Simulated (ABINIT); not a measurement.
# SrCl2 (Fm-3m): G0W0 in ABINIT against the wavefunction cutoff in GW

How does the gap of SrCl2 (Fm-3m) converge in the wavefunction cutoff in GW?

Method: PBE and many-body steps on it, plane waves, in ABINIT 10.8.3.

## (1) Set-up

It takes space group Fm-3m (No. 225, cubic). The conventional cell has a = 6.977 Å, b = 6.977 Å, c = 6.977 Å, α = 90.00°, β = 90.00°, γ = 90.00°. Nearest to Sr lie 8 Cl at 3.02 Å. Nearest to Cl lie 4 Sr at 3.02 Å. Farther neighbours and most contacts between anions are not listed.

The cell and positions come from the Crystallography Open Database and are kept as given unless a step says otherwise.

## (2) Screening, 2×2×2 mesh, 46 bands, screening to 106.1 eV

This step: ABINIT 10.8.3; RPA screening on PBE, plane waves, norm-conserving pseudopotentials.

The RPA dielectric matrix is built and inverted for each q.

Input file run.abi:

```
acell 3*1.0 Angstrom
rprim 
  -0.000000000000 3.488350000000 3.488350000000
  3.488350000000 -0.000000000000 3.488350000000
  3.488350000000 3.488350000000 -0.000000000000
ntypat 2
znucl 38 17
natom 3
typat 1 2 2
xred 
  0.000000000000 0.000000000000 0.000000000000
  0.250000000000 0.250000000000 0.250000000000
  0.750000000000 0.750000000000 0.750000000000
pp_dirpath "pseudos"
pseudos "Sr.upf, Cl.upf"
ecut 28
ngkpt 2 2 2
nshiftk 1
shiftk 0 0 0
kptopt 1
chksymbreak 0
istwfk *1
occopt 1
irdwfk 1
optdriver 3
nband 46
ecuteps 3.9
inclvkb 2
awtr 1
symchi 1
ecutwfn 8.4
indata_prefix "in"
outdata_prefix "out"
tmpdata_prefix "tmp"
```

Launch:

```console
$ OMP_NUM_THREADS=1 mpirun -n 4 abinit run.abi > log
```

The log of the run:

```text
.Version 10.8.3 of ABINIT. v10.8.2 released Aug 2026.

 Symmetries : space group Fm -3 m (#225); Bravais cF (face-center cubic)
[... echo of the input left out ...]
== DATASET  1 ==================================================================
-   mpi_nproc: 4, omp_nthreads: 1 (-1 if OMP is not activated)

--- !DatasetInfo
iteration_state: {dtset: 1, }
dimensions: {natom: 3, nkpt: 3, mband: 46, nsppol: 1, nspinor: 1, nspden: 1, mpw: 652, }
cutoff_energies: {ecut:   8.4, pawecutdg:  -1.0, }
electrons: {nelect:   2.40000000E+01, charge:   0.00000000E+00, occopt:   1.00000000E+00, tsmear:   1.00000000E-02, }

 SCREENING: Calculation of the susceptibility and dielectric matrices

 Based on a program developped by R.W. Godby, V. Olevano, G. Onida, and L. Reining.
 Incorporated in ABINIT by V. Olevano, G.-M. Rignanese, and M. Torrent.
.Using double precision arithmetic ; gwpc =  8

[... cell and pseudopotentials left out ...]
--------------------------------------------------------------------------------

 ==== K-mesh for the wavefunctions ====
 Number of points in the irreducible wedge :     3
[... list of points left out ...]
 Together with 48 symmetry operations and time-reversal symmetry
 yields     8 points in the full Brillouin Zone.

 ==== Q-mesh for the screening function ====
 Number of points in the irreducible wedge :     3
[... list of points left out ...]
 Together with 48 symmetry operations and time-reversal symmetry
 yields     8 points in the full Brillouin Zone.

 setmesh: FFT mesh size selected  =    24x   24x   24
          total number of points  =        13824

 vcoul_init : cutoff-mode = AUXILIARY_FUNCTION
 q-points for optical limit:   1
     1)      0.000010    0.000020    0.000030

- screening: taking advantage of time-reversal symmetry
- Maximum band index for partially occupied states nbvw = 12
- Remaining bands to be divided among processors   nbcw = 34
- Number of bands treated by each node ~8

 Number of electrons calculated from density =   23.9533; Expected =   24.0000
 average of density, n =  0.041810
 r_s =    1.7874
 omega_plasma =   19.7240 [eV]

 calculating chi0 at frequencies [eV] :
  1    0.000000E+00    0.000000E+00
  2    0.000000E+00    1.972399E+01

--------------------------------------------------------------------------------
  q-point number  1        q = ( 0.000000, 0.000000, 0.000000) [r.l.u.]
--------------------------------------------------------------------------------
[... chi0 elements left out ...]
 For q-point:  0.000010 0.000020 0.000030
  dielectric constant =   2.9123
  dielectric constant without local fields =   3.4454

  Average fulfillment of the sum rule on Im[epsilon] for q-point    1 :     48.88  [%]
[... wings left out ...]
  q-point number  2        q = ( 0.500000, 0.000000, 0.000000) [r.l.u.]
--------------------------------------------------------------------------------
[... chi0 elements left out ...]
  Average fulfillment of the sum rule on Im[epsilon] for q-point    2 :     61.56  [%]

 [... 1 further q-points ...]
```

Run time: 2.6 s. Hardware: 4 MPI ranks of Arm Neoverse V1, shared host; peak memory 0.08 GiB; 9.9 s of CPU time.

This step gave:

```yaml
eps_infinity_with_local_fields_on_this_mesh_along_the_program_s_q_direction: 2.912
the_same_without_local_fields: 3.445
plasma_frequency: 19.72 eV
plane_waves_in_the_screening_matrix: 181
```

Local fields lower ε∞ by 15 %. On a Γ-centred mesh this coarse the value itself is usually too large, while a short band sum pulls it down.

## (3) 8.4 Ha

This step: G0W0 on PBE, plane waves, norm-conserving pseudopotentials.

Changes to run.abi since step 2:

```diff
@@ -24,8 +24,17 @@
 irdwfk 1
-optdriver 3
+optdriver 4
 nband 46
+gwcalctyp 0
+ecutsigx 8.4
+symsigma 1
+nkptgw 2
+kptgw 
+  0.5000000000 0.5000000000 0.0000000000
+  0.0000000000 0.0000000000 0.0000000000
+bdgw 
+  10 14
+  10 15
 ecuteps 3.9
-inclvkb 2
-awtr 1
-symchi 1
+irdscr 1
+ppmodel 1
 ecutwfn 8.4
```

The log of the run:

```text
.Version 10.8.3 of ABINIT. v10.8.2 released Aug 2026.

 Symmetries : space group Fm -3 m (#225); Bravais cF (face-center cubic)
[... echo of the input left out ...]
== DATASET  1 ==================================================================
-   mpi_nproc: 4, omp_nthreads: 1 (-1 if OMP is not activated)

--- !DatasetInfo
iteration_state: {dtset: 1, }
dimensions: {natom: 3, nkpt: 3, mband: 46, nsppol: 1, nspinor: 1, nspden: 1, mpw: 652, }
cutoff_energies: {ecut:   8.4, pawecutdg:  -1.0, }
electrons: {nelect:   2.40000000E+01, charge:   0.00000000E+00, occopt:   1.00000000E+00, tsmear:   1.00000000E-02, }

 SIGMA: Calculation of the GW corrections

 Based on a program developped by R.W. Godby, V. Olevano, G. Onida, and L. Reining.
 Incorporated in ABINIT by V. Olevano, G.-M. Rignanese, and M. Torrent.
.Using double precision arithmetic ; gwpc =  8

[... cell and pseudopotentials left out ...]
--------------------------------------------------------------------------------

 ==== K-mesh for the wavefunctions ====
 Number of points in the irreducible wedge :     3
[... list of points left out ...]
 Together with 48 symmetry operations and time-reversal symmetry
 yields     8 points in the full Brillouin Zone.

 ==== Q-mesh for screening function ====
 Number of points in the irreducible wedge :     3
[... list of points left out ...]
 Together with 48 symmetry operations and time-reversal symmetry
 yields     8 points in the full Brillouin Zone.

 vcoul_init : cutoff-mode = AUXILIARY_FUNCTION
 q-points for optical limit:   1
     1)      0.000010    0.000020    0.000030
 setmesh: FFT mesh size selected  =    25x   25x   25
          total number of points  =        15625

 Number of electrons calculated from density =   23.9533; Expected =   24.0000
 average of density, n =  0.041810
 r_s =    1.7874
 omega_plasma =   19.7240 [eV]

 === KS Band Gaps ===
  >>>> For spin  1
   Minimum direct gap =   5.5119 [eV], located at k-point      :   0.5000  0.5000  0.0000
   Fundamental gap    =   5.3429 [eV], Top of valence bands at :   0.5000  0.5000  0.0000
                                       Bottom of conduction at :   0.0000  0.0000  0.0000
 SIGMA fundamental parameters:
 PLASMON POLE MODEL  1
 number of plane-waves for SigmaX                  645
 number of plane-waves for SigmaC and W            181
 number of plane-waves for wavefunctions           645
 number of bands                                    46
 number of independent spin polarizations            1
 number of spinorial components                      1
 number of k-points in IBZ                           3
 number of q-points in IBZ                           3
 number of symmetry operations                      48
 number of k-points in BZ                            8
 number of q-points in BZ                            8
 number of frequencies for dSigma/dE                 9
 frequency step for dSigma/dE [eV]                0.25
 number of omega for Sigma on real axis              0
 max omega for Sigma on real axis  [eV]           0.00
 zcut for avoiding poles [eV]                     0.10

 EPSILON^-1 parameters (SCR file):
 dimension of the eps^-1 matrix on file            181
 dimension of the eps^-1 matrix used               181
 number of plane-waves for wavefunctions           645
 number of bands                                    46
 number of q-points in IBZ                           3
 number of frequencies                               2
 number of real frequencies                          1
 number of imag frequencies                          1

 matrix elements of self-energy operator (all in [eV])

 Perturbative Calculation

--- !SelfEnergy_ee
iteration_state: {dtset: 1, }
kpoint     : [   0.500,    0.500,    0.000, ]
spin       : 1
KS_gap     :    5.512
QP_gap     :    7.832
Delta_QP_KS:    2.320
data: !SigmaeeData |
     Band     E0 <VxcDFT>   SigX SigC(E0)      Z dSigC/dE  Sig(E)    E-E0       E
       10   1.271 -14.357 -18.073   2.764   0.817  -0.224 -15.135  -0.778   0.493
       11   1.271 -14.357 -18.073   2.764   0.817  -0.224 -15.135  -0.778   0.493
       12   1.668 -14.768 -18.451   2.785   0.816  -0.225 -15.501  -0.733   0.934
       13   7.179  -8.423  -4.008  -2.587   0.868  -0.152  -6.837   1.587   8.766
       14   8.722 -10.959  -5.462  -2.709   0.861  -0.161  -8.559   2.400  11.122

--- !SelfEnergy_ee
iteration_state: {dtset: 1, }
kpoint     : [   0.000,    0.000,    0.000, ]
spin       : 1
KS_gap     :    5.677
QP_gap     :    7.592
Delta_QP_KS:    1.915
data: !SigmaeeData |
     Band     E0 <VxcDFT>   SigX SigC(E0)      Z dSigC/dE  Sig(E)    E-E0       E
       10   1.333 -14.433 -18.236   2.805   0.816  -0.225 -15.248  -0.815   0.519
       11   1.333 -14.433 -18.236   2.805   0.816  -0.225 -15.248  -0.815   0.519
       12   1.333 -14.433 -18.236   2.805   0.816  -0.225 -15.248  -0.815   0.519
       13   7.010  -7.591  -3.496  -2.827   0.868  -0.152  -6.491   1.100   8.111
       14   7.776  -9.735  -4.658  -2.658   0.864  -0.157  -7.644   2.091   9.867
       15   7.776  -9.735  -4.658  -2.658   0.864  -0.157  -7.644   2.091   9.867

== END DATASET(S) ==============================================================
================================================================================

 -outvars: echo values of variables after computation  --------
           etotal      0.0000000000E+00
            nband          46
             nkpt           3
          spgroup         225
 [... the other variables as echoed above ...]

 Calculation completed.
```

It took 2.9 s on 4 MPI ranks; peak memory 0.08 GiB; 11 s of CPU time.

Numbers from this step:

```
G0W0 gap on the points computed              : 7.177 eV
starting gap on the mesh                     : 5.343 eV
k of the valence top                         : 0.5, 0.5, 0
k of the conduction bottom                   : 0, 0, 0
Z at the valence top                         : 0.816
Z at the conduction bottom                   : 0.868
least direct G0W0 gap on the computed points : 7.592 eV
```

## (4) Screening, 2×2×2 mesh, 46 bands, screening to 106.1 eV

This step: RPA screening on PBE, plane waves, norm-conserving pseudopotentials.

Changes to run.abi since step 3:

```diff
@@ -24,18 +24,9 @@
 irdwfk 1
-optdriver 4
+optdriver 3
 nband 46
-gwcalctyp 0
-ecutsigx 8.4
-symsigma 1
-nkptgw 2
-kptgw 
-  0.5000000000 0.5000000000 0.0000000000
-  0.0000000000 0.0000000000 0.0000000000
-bdgw 
-  10 14
-  10 15
 ecuteps 3.9
-irdscr 1
-ppmodel 1
-ecutwfn 8.4
+inclvkb 2
+awtr 1
+symchi 1
+ecutwfn 14
 indata_prefix "in"
```

The log of the run:

```text
.Version 10.8.3 of ABINIT. v10.8.2 released Aug 2026.

 Symmetries : space group Fm -3 m (#225); Bravais cF (face-center cubic)
[... echo of the input left out ...]
== DATASET  1 ==================================================================
-   mpi_nproc: 4, omp_nthreads: 1 (-1 if OMP is not activated)

--- !DatasetInfo
iteration_state: {dtset: 1, }
dimensions: {natom: 3, nkpt: 3, mband: 46, nsppol: 1, nspinor: 1, nspden: 1, mpw: 1459, }
cutoff_energies: {ecut:  14.0, pawecutdg:  -1.0, }
electrons: {nelect:   2.40000000E+01, charge:   0.00000000E+00, occopt:   1.00000000E+00, tsmear:   1.00000000E-02, }

 SCREENING: Calculation of the susceptibility and dielectric matrices

 Based on a program developped by R.W. Godby, V. Olevano, G. Onida, and L. Reining.
 Incorporated in ABINIT by V. Olevano, G.-M. Rignanese, and M. Torrent.
.Using double precision arithmetic ; gwpc =  8

[... cell and pseudopotentials left out ...]
--------------------------------------------------------------------------------

 ==== K-mesh for the wavefunctions ====
 Number of points in the irreducible wedge :     3
[... list of points left out ...]
 Together with 48 symmetry operations and time-reversal symmetry
 yields     8 points in the full Brillouin Zone.

 ==== Q-mesh for the screening function ====
 Number of points in the irreducible wedge :     3
[... list of points left out ...]
 Together with 48 symmetry operations and time-reversal symmetry
 yields     8 points in the full Brillouin Zone.

 setmesh: FFT mesh size selected  =    24x   24x   24
          total number of points  =        13824

 vcoul_init : cutoff-mode = AUXILIARY_FUNCTION
 q-points for optical limit:   1
     1)      0.000010    0.000020    0.000030

- screening: taking advantage of time-reversal symmetry
- Maximum band index for partially occupied states nbvw = 12
- Remaining bands to be divided among processors   nbcw = 34
- Number of bands treated by each node ~8

 Number of electrons calculated from density =   23.9934; Expected =   24.0000
 average of density, n =  0.041880
 r_s =    1.7864
 omega_plasma =   19.7405 [eV]

 calculating chi0 at frequencies [eV] :
  1    0.000000E+00    0.000000E+00
  2    0.000000E+00    1.974048E+01

--------------------------------------------------------------------------------
  q-point number  1        q = ( 0.000000, 0.000000, 0.000000) [r.l.u.]
--------------------------------------------------------------------------------
[... chi0 elements left out ...]
 For q-point:  0.000010 0.000020 0.000030
  dielectric constant =   2.8902
  dielectric constant without local fields =   3.4032

  Average fulfillment of the sum rule on Im[epsilon] for q-point    1 :     48.96  [%]
[... wings left out ...]
  q-point number  2        q = ( 0.500000, 0.000000, 0.000000) [r.l.u.]
--------------------------------------------------------------------------------
[... chi0 elements left out ...]
  Average fulfillment of the sum rule on Im[epsilon] for q-point    2 :     61.62  [%]

 [... 1 further q-points ...]
```

Run time: 2.7 s. Hardware: 4 MPI ranks; peak memory 0.09 GiB; 10 s of CPU time.

This step gave:

| Quantity | Value |
| --- | --- |
| ε∞ with local fields, on this mesh, along the program's q direction | 2.890 |
| the same without local fields | 3.403 |
| plasma frequency | 19.74 eV |
| plane waves in the screening matrix | 181 |

## (5) 14 Ha

The self-energy is evaluated for the states that the input lists, and the levels follow from it, in one-shot runs by the linearised quasiparticle equation.

This step: G0W0 on PBE, plane waves, norm-conserving pseudopotentials.

Changes to run.abi since step 4:

```diff
@@ -24,8 +24,17 @@
 irdwfk 1
-optdriver 3
+optdriver 4
 nband 46
+gwcalctyp 0
+ecutsigx 14
+symsigma 1
+nkptgw 2
+kptgw 
+  0.5000000000 0.5000000000 0.0000000000
+  0.0000000000 0.0000000000 0.0000000000
+bdgw 
+  10 14
+  10 15
 ecuteps 3.9
-inclvkb 2
-awtr 1
-symchi 1
+irdscr 1
+ppmodel 1
 ecutwfn 14
```

The log of the run:

```text
.Version 10.8.3 of ABINIT. v10.8.2 released Aug 2026.

 Symmetries : space group Fm -3 m (#225); Bravais cF (face-center cubic)
[... echo of the input left out ...]
== DATASET  1 ==================================================================
-   mpi_nproc: 4, omp_nthreads: 1 (-1 if OMP is not activated)

--- !DatasetInfo
iteration_state: {dtset: 1, }
dimensions: {natom: 3, nkpt: 3, mband: 46, nsppol: 1, nspinor: 1, nspden: 1, mpw: 1459, }
cutoff_energies: {ecut:  14.0, pawecutdg:  -1.0, }
electrons: {nelect:   2.40000000E+01, charge:   0.00000000E+00, occopt:   1.00000000E+00, tsmear:   1.00000000E-02, }

 SIGMA: Calculation of the GW corrections

 Based on a program developped by R.W. Godby, V. Olevano, G. Onida, and L. Reining.
 Incorporated in ABINIT by V. Olevano, G.-M. Rignanese, and M. Torrent.
.Using double precision arithmetic ; gwpc =  8

[... cell and pseudopotentials left out ...]
--------------------------------------------------------------------------------

 ==== K-mesh for the wavefunctions ====
 Number of points in the irreducible wedge :     3
[... list of points left out ...]
 Together with 48 symmetry operations and time-reversal symmetry
 yields     8 points in the full Brillouin Zone.

 ==== Q-mesh for screening function ====
 Number of points in the irreducible wedge :     3
[... list of points left out ...]
 Together with 48 symmetry operations and time-reversal symmetry
 yields     8 points in the full Brillouin Zone.

 vcoul_init : cutoff-mode = AUXILIARY_FUNCTION
 q-points for optical limit:   1
     1)      0.000010    0.000020    0.000030
 setmesh: FFT mesh size selected  =    32x   32x   32
          total number of points  =        32768

 Number of electrons calculated from density =   23.9934; Expected =   24.0000
[...]
number of omega for Sigma on real axis              0
 max omega for Sigma on real axis  [eV]           0.00
 zcut for avoiding poles [eV]                     0.10

 EPSILON^-1 parameters (SCR file):
 dimension of the eps^-1 matrix on file            181
 dimension of the eps^-1 matrix used               181
 number of plane-waves for wavefunctions          1459
 number of bands                                    46
 number of q-points in IBZ                           3
 number of frequencies                               2
 number of real frequencies                          1
 number of imag frequencies                          1

 matrix elements of self-energy operator (all in [eV])

 Perturbative Calculation

--- !SelfEnergy_ee
iteration_state: {dtset: 1, }
kpoint     : [   0.500,    0.500,    0.000, ]
spin       : 1
KS_gap     :    5.512
QP_gap     :    7.849
Delta_QP_KS:    2.337
data: !SigmaeeData |
     Band     E0 <VxcDFT>   SigX SigC(E0)      Z dSigC/dE  Sig(E)    E-E0       E
       10   1.271 -14.378 -18.126   2.754   0.816  -0.225 -15.190  -0.811   0.460
       11   1.271 -14.378 -18.126   2.754   0.816  -0.225 -15.190  -0.811   0.460
       12   1.668 -14.793 -18.508   2.775   0.816  -0.226 -15.560  -0.767   0.900
[...]
--- !SelfEnergy_ee
iteration_state: {dtset: 1, }
kpoint     : [   0.000,    0.000,    0.000, ]
spin       : 1
KS_gap     :    5.677
QP_gap     :    7.636
Delta_QP_KS:    1.959
data: !SigmaeeData |
     Band     E0 <VxcDFT>   SigX SigC(E0)      Z dSigC/dE  Sig(E)    E-E0       E
[...]
14   7.776  -9.728  -4.692  -2.662   0.864  -0.158  -7.677   2.050   9.826
       15   7.776  -9.728  -4.692  -2.662   0.864  -0.158  -7.677   2.050   9.826

== END DATASET(S) ==============================================================
================================================================================

 -outvars: echo values of variables after computation  --------
           etotal      0.0000000000E+00
            nband          46
             nkpt           3
          spgroup         225
 [... the other variables as echoed above ...]

 Calculation completed.
```

Elapsed: 3 s, on 4 MPI ranks; peak memory 0.1 GiB.

This step gave:

```
G0W0 gap on the points computed              : 7.223 eV
starting gap on the mesh                     : 5.343 eV
k of the valence top                         : 0.5, 0.5, 0
k of the conduction bottom                   : 0, 0, 0
Z at the valence top                         : 0.816
Z at the conduction bottom                   : 0.867
least direct G0W0 gap on the computed points : 7.637 eV
```

The gap on the mesh goes from 5.34 eV to 7.22 eV, a correction of +1.88 eV.

[end of part 1 of 2]

[Paths, hosts, dates, memory and timing lines, banners, echoed tables and standing remarks are left out of the program output.]

[Logs are printed without paths, hosts, clocks, repeated set-up lines and the standing remarks that a program may print on its own settings, such as how far it seeks lower states.]

[Runs of the session that timed out or met a known fault of the program may be left out.]

[Hosts, paths, dates, database ids (printed as entryN), source tags and the programs' standing remarks are cut or masked in the printed files.]

[G0W0 gaps are taken among the corrected bands and points alone; a level outside them can change the order at an edge.]

[Where the unnamed code stands beside ABINIT at settings called matched, ABINIT's density can come from a denser mesh and the files from another edition; pairs whose starting gaps differed by over 0.03 eV were left out, so agreement reads better than it is.]
